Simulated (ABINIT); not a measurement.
Two runs on GaN (P6_3mc).

The database entry behind the starting cell differs from later determinations by our own check (about 0.3 % short, ideal inner coordinate), so it need not match the best structure at ambient conditions.

Symmetry: P6_3mc, No. 186, hexagonal system. Conventional cell: a = 3.180 Å, b = 3.180 Å, c = 5.166 Å, α = 90.00°, β = 90.00°, γ = 120.00°. Nearest to Ga lie 4 N at 1.94 to 1.95 Å. Nearest to N lie 4 Ga at 1.94 to 1.95 Å. Farther neighbours and most contacts between anions are not listed.

```xyz
4
Lattice="3.1800 0.0000 0.0000 -1.5900 2.7540 0.0000 0.0000 0.0000 5.1660" Properties=species:S:1:pos:R:3 pbc="T T T"
Ga    0.0000    1.8360    0.0000
Ga    1.5900    0.9180    2.5830
N     0.0000    1.8360    1.9373
N     1.5900    0.9180    4.5203
```

The cell and positions come from the Crystallography Open Database and are kept as given unless a step says otherwise.

The first (ABINIT, G0W0 on PBE, norm-conserving files, 3×3×2 mesh, 60 bands, screening to 108.8 eV, Godby-Needs plasmon pole) moved the gap on the mesh from 1.99 eV to 2.72 eV.

What gap does the second give (ABINIT, self-consistent COHSEX on PBE, norm-conserving files, 3×3×2 mesh, 60 bands, screening to 108.8 eV, static, carried to self-consistency)?

3.98 eV, that is +1.26 eV from the first. The static self-energy lacks the factor Z, and iterating it weakens the screening, so it overshoots.

The 3×3×2 mesh is coarse for this cell, which bears on the long-range parts of exchange and screening.

In the updated screening the q = 0 part is built from Kohn-Sham bands under a rigid shift, the other q from the quasiparticle levels.

Measured cost of this study's runs, whether or not they are used above (ABINIT, PBE, GaN, 4 atoms, cutoff 45 Ha), all on 8 MPI ranks of Arm Neoverse V1, shared host:

| run | k-mesh | bands | screening cutoff | frequencies | runs | wall time |
| --- | --- | --- | --- | --- | --- | --- |
| SCF | 6×6×4 | – | – | – | 1 | 21 s |
| states at fixed density | 3×3×2 | 66 | – | – | 1 | 9 s |
| screening | 3×3×2 | 60 | 4 Ha | plasmon pole | 1 | 6.9 s |
| G0W0 self-energy | 3×3×2 | 60 | 4 Ha | plasmon pole | 1 | 2.9 s |
| self-consistent COHSEX self-energy, one cycle | 3×3×2 | 60 | 4 Ha | – | 5 | 11 to 12 s each |
| screening, one cycle | 3×3×2 | 60 | 4 Ha | – | 8 | 4.5 to 5 s each |

Each time is that of one step. Some steps read the files of earlier runs, which need not all be listed here.

[Paths, hosts, dates, memory and timing lines, banners, echoed tables and standing remarks are left out of the program output.]

[Logs are printed without paths, hosts, clocks, repeated set-up lines and the standing remarks that a program may print on its own settings, such as how far it seeks lower states.]

[Runs of the session that timed out or met a known fault of the program may be left out.]

[Hosts, paths, dates, database ids (printed as entryN), source tags and the programs' standing remarks are cut or masked in the printed files.]

[G0W0 gaps are taken among the corrected bands and points alone; a level outside them can change the order at an edge.]

[Where the unnamed code stands beside ABINIT at settings called matched, ABINIT's density can come from a denser mesh and the files from another edition; pairs whose starting gaps differed by over 0.03 eV were left out, so agreement reads better than it is.]
